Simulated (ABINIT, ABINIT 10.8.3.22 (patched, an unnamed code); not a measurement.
# Be2C (Fm-3m): G0W0 on several meshes in ABINIT

Wanted: mesh dependence and cost of G0W0 for Be2C (Fm-3m).

Program: ABINIT 10.8.3.22 (patched build). Level of theory: PBE and many-body steps on it, plane waves. Results are calculated unless marked as measured.

Report form: the programs' logs are mostly left out.

The database entry behind the starting cell differs from later determinations by our own check (0.1 to 0.3 % short, probably kX units), so it need not match the best structure at ambient conditions.

### 1. The structure

The structure is cubic, space group Fm-3m (No. 225). The conventional cell has a = 4.330 Å, b = 4.330 Å, c = 4.330 Å, α = 90.00°, β = 90.00°, γ = 90.00°. Be has 4 C at 1.87 Å nearest. Nearest to C lie 8 Be at 1.87 Å. Farther neighbours are not listed.

As a file:

```cif
data_structure
_symmetry_space_group_name_H-M 'P 1'
_symmetry_Int_Tables_number 1
_cell_length_a 3.0618
_cell_length_b 3.0618
_cell_length_c 3.0618
_cell_angle_alpha 60.000
_cell_angle_beta 60.000
_cell_angle_gamma 60.000
_cell_volume 20.30
loop_
_atom_site_label
_atom_site_type_symbol
_atom_site_fract_x
_atom_site_fract_y
_atom_site_fract_z
_atom_site_occupancy
Be1 Be 0.25000 0.25000 0.25000 1
Be2 Be 0.75000 0.75000 0.75000 1
C3 C 0.00000 0.00000 0.00000 1
```

The cell and positions come from the Crystallography Open Database and are kept as given unless a step says otherwise.

### 2. Empty states on the mesh, 4×4×4 mesh, 72 bands

This step: ABINIT 10.8.3.22 (patched build); DFT, PBE, plane waves, norm-conserving pseudopotentials.

The sums over transitions need many empty states on a uniform mesh; this step solves for them.

The input, run.abi:

```
acell 3*1.0 Angstrom
rprim 
  -0.000000000000 2.165000000000 2.165000000000
  2.165000000000 0.000000000000 2.165000000000
  2.165000000000 2.165000000000 -0.000000000000
ntypat 2
znucl 4 6
natom 3
typat 1 1 2
xred 
  0.250000000000 0.250000000000 0.250000000000
  0.750000000000 0.750000000000 0.750000000000
  0.000000000000 0.000000000000 0.000000000000
pp_dirpath "pseudos"
pseudos "Be.upf, C.upf"
ecut 38
ngkpt 4 4 4
nshiftk 1
shiftk 0 0 0
kptopt 1
chksymbreak 0
iscf -2
irdden 1
istwfk *1
nband 72
nbdbuf 6
tolwfr 1e-09
nstep 60
prtvol 0
indata_prefix "in"
outdata_prefix "out"
tmpdata_prefix "tmp"
```

Run with:

```sh
$ abinit run.abi > log
```

It took 17 s on 1 MPI rank of Arm Neoverse V1, shared host; peak memory 0.07 GiB.

Numbers from this step:

```yaml
gap: 1.174 eV
k_of_the_valence_top: 0, 0, 0
k_of_the_conduction_bottom: 0.5, 0.5, 0
least_direct_gap: 4.172 eV
k_points_computed: 8
lowest_point_of_the_top_converged_band_above_the_valence_top: 102.4375 eV
```

On this mesh the gap is 1.174 eV.

The density comes from a self-consistent run that is not shown.

### 3. Screening, 4×4×4 mesh, 30 bands, screening to 141.5 eV

The RPA dielectric matrix is built and inverted for each q.

This step: RPA screening on PBE, plane waves, norm-conserving pseudopotentials.

run.abi: that of step 2 with these lines changed.

```diff
@@ -21,10 +21,11 @@
 chksymbreak 0
-iscf -2
-irdden 1
 istwfk *1
-nband 72
-nbdbuf 6
-tolwfr 1e-09
-nstep 60
-prtvol 0
+occopt 1
+irdwfk 1
+optdriver 3
+nband 30
+ecuteps 5.2
+inclvkb 2
+awtr 1
+symchi 1
 indata_prefix "in"
```

Run with:

```sh
$ abinit run.abi > log
```

Run time: 6 s. Hardware: 1 MPI rank; peak memory 0.12 GiB.

Numbers from this step:

```
ε∞ with local fields, on this mesh, along the program's q direction : 8.259
the same without local fields                                       : 9.016
plasma frequency                                                    : 28.55 eV
plane waves in the screening matrix                                 : 65
```

Local fields lower ε∞ by 8 %. On a Γ-centred mesh this coarse the value itself is usually too large, while a short band sum pulls it down.

### 4. 4×4×4

The self-energy is evaluated for the states that the input lists, and the levels follow from it, in one-shot runs by the linearised quasiparticle equation.

This step: G0W0 on PBE, plane waves, norm-conserving pseudopotentials.

run.abi: that of step 3 with these lines changed.

```diff
@@ -24,8 +24,17 @@
 irdwfk 1
-optdriver 3
+optdriver 4
 nband 30
+gwcalctyp 0
+ecutsigx 38
+symsigma 1
+nkptgw 2
+kptgw 
+  0.0000000000 0.0000000000 0.0000000000
+  0.5000000000 0.5000000000 0.0000000000
+bdgw 
+  4 9
+  5 8
 ecuteps 5.2
-inclvkb 2
-awtr 1
-symchi 1
+irdscr 1
+ppmodel 1
 indata_prefix "in"
```

Run with:

```sh
$ abinit run.abi > log
```

The job ended after 3 s (1 MPI rank; peak memory 0.13 GiB).

This step gave:

```
G0W0 gap on the points computed              : 1.644 eV
starting gap on the mesh                     : 1.174 eV
k of the valence top                         : 0, 0, 0
k of the conduction bottom                   : 0.5, 0.5, 0
Z at the valence top                         : 0.806
Z at the conduction bottom                   : 0.828
least direct G0W0 gap on the computed points : 5.107 eV
```

The gap on the mesh goes from 1.17 eV to 1.64 eV, a correction of +0.47 eV.

### 5. Empty states on the mesh, 6×6×6 mesh, 34 bands

This step: DFT, PBE, plane waves, norm-conserving pseudopotentials.

run.abi: that of step 4 with these lines changed.

```diff
@@ -16,3 +16,3 @@
 ecut 38
-ngkpt 4 4 4
+ngkpt 6 6 6
 nshiftk 1
@@ -21,20 +21,10 @@
 chksymbreak 0
+iscf -2
+irdden 1
 istwfk *1
-occopt 1
-irdwfk 1
-optdriver 4
-nband 30
-gwcalctyp 0
-ecutsigx 38
-symsigma 1
-nkptgw 2
-kptgw 
-  0.0000000000 0.0000000000 0.0000000000
-  0.5000000000 0.5000000000 0.0000000000
-bdgw 
-  4 9
-  5 8
-ecuteps 5.2
-irdscr 1
-ppmodel 1
+nband 34
+nbdbuf 4
+tolwfr 1e-09
+nstep 60
+prtvol 0
 indata_prefix "in"
```

Run with:

```sh
$ abinit run.abi > log
```

It took 14 s on 1 MPI rank; peak memory 0.07 GiB.

This step gave:

```
gap                                                           : 1.174 eV
k of the valence top                                          : 0, 0, 0
k of the conduction bottom                                    : 0.5, 0.5, 0
least direct gap                                              : 4.172 eV
k points computed                                             : 16
lowest point of the top converged band, above the valence top : 47.99 eV
```

On this mesh the gap is 1.174 eV.

### 6. Screening, 6×6×6 mesh, 30 bands, screening to 141.5 eV

This step: RPA screening on PBE, plane waves, norm-conserving pseudopotentials.

run.abi: that of step 5 with these lines changed.

```diff
@@ -21,10 +21,11 @@
 chksymbreak 0
-iscf -2
-irdden 1
 istwfk *1
-nband 34
-nbdbuf 4
-tolwfr 1e-09
-nstep 60
-prtvol 0
+occopt 1
+irdwfk 1
+optdriver 3
+nband 30
+ecuteps 5.2
+inclvkb 2
+awtr 1
+symchi 1
 indata_prefix "in"
```

Run with:

```sh
$ abinit run.abi > log
```

Elapsed: 36 s, on 1 MPI rank; peak memory 0.18 GiB.

Numbers from this step:

```
ε∞ with local fields, on this mesh, along the program's q direction : 6.886
the same without local fields                                       : 7.532
plasma frequency                                                    : 28.55 eV
plane waves in the screening matrix                                 : 65
```

### 7. 6×6×6

This step: G0W0 on PBE, plane waves, norm-conserving pseudopotentials.

run.abi: that of step 6 with these lines changed.

```diff
@@ -24,8 +24,17 @@
 irdwfk 1
-optdriver 3
+optdriver 4
 nband 30
+gwcalctyp 0
+ecutsigx 38
+symsigma 1
+nkptgw 2
+kptgw 
+  0.0000000000 0.0000000000 0.0000000000
+  0.5000000000 0.5000000000 0.0000000000
+bdgw 
+  4 9
+  5 8
 ecuteps 5.2
-inclvkb 2
-awtr 1
-symchi 1
+irdscr 1
+ppmodel 1
 indata_prefix "in"
```

Run with:

```sh
$ abinit run.abi > log
```

Elapsed: 4.9 s, on 1 MPI rank; peak memory 0.19 GiB.

This step gave:

- G0W0 gap on the points computed: 1.683 eV
- starting gap on the mesh: 1.174 eV
- k of the valence top: 0, 0, 0
- k of the conduction bottom: 0.5, 0.5, 0
- Z at the valence top: 0.807
- Z at the conduction bottom: 0.829
- least direct G0W0 gap on the computed points: 5.139 eV

Against G0W0 in ABINIT (4×4×4 mesh, 30 bands, screening to 141.5 eV, Godby-Needs plasmon pole), the gap moves by +0.039 eV.

### 8. The runs together

Times are wall times on 1 MPI rank of Arm Neoverse V1, shared host, good to a factor of about two. A run's time includes the screening step that it read.

```tsv
run	mesh	bands	screening cutoff (eV)	DFT gap (eV)	gap on the mesh (eV)	direct (eV)	ε∞ used	time
4×4×4	4×4×4	30	141.5	1.174	1.644	5.107	8.26	9 s
6×6×6	6×6×6	30	141.5	1.174	1.683	5.139	6.89	41 s
```

### 9. Summary of results

```
4×4×4        : 1.644 eV
6×6×6        : 1.683 eV
known limits : not at the basis limit; coarse k mesh
```

What this shows: 6×6×6: +0.039 eV against 4×4×4. Bands and cutoff are finite, so the gap is not at the basis limit. The miss can reach some tenths of an eV and take either sign; the mesh is an error of its own. In the G0W0 runs levels were corrected at 2 k points alone, so a gap called «on the mesh» is the least over those, and an edge elsewhere would be missed. The 4×4×4 mesh is coarse for this cell, which bears on the long-range parts of exchange and screening.

[Paths, hosts, dates, memory and timing lines, banners, echoed tables and standing remarks are left out of the program output.]

[Logs are printed without paths, hosts, clocks, repeated set-up lines and the standing remarks that a program may print on its own settings, such as how far it seeks lower states.]

[Runs of the session that timed out or met a known fault of the program may be left out.]

[Hosts, paths, dates, database ids (printed as entryN), source tags and the programs' standing remarks are cut or masked in the printed files.]

[G0W0 gaps are taken among the corrected bands and points alone; a level outside them can change the order at an edge.]

[Where the unnamed code stands beside ABINIT at settings called matched, ABINIT's density can come from a denser mesh and the files from another edition; pairs whose starting gaps differed by over 0.03 eV were left out, so agreement reads better than it is.]
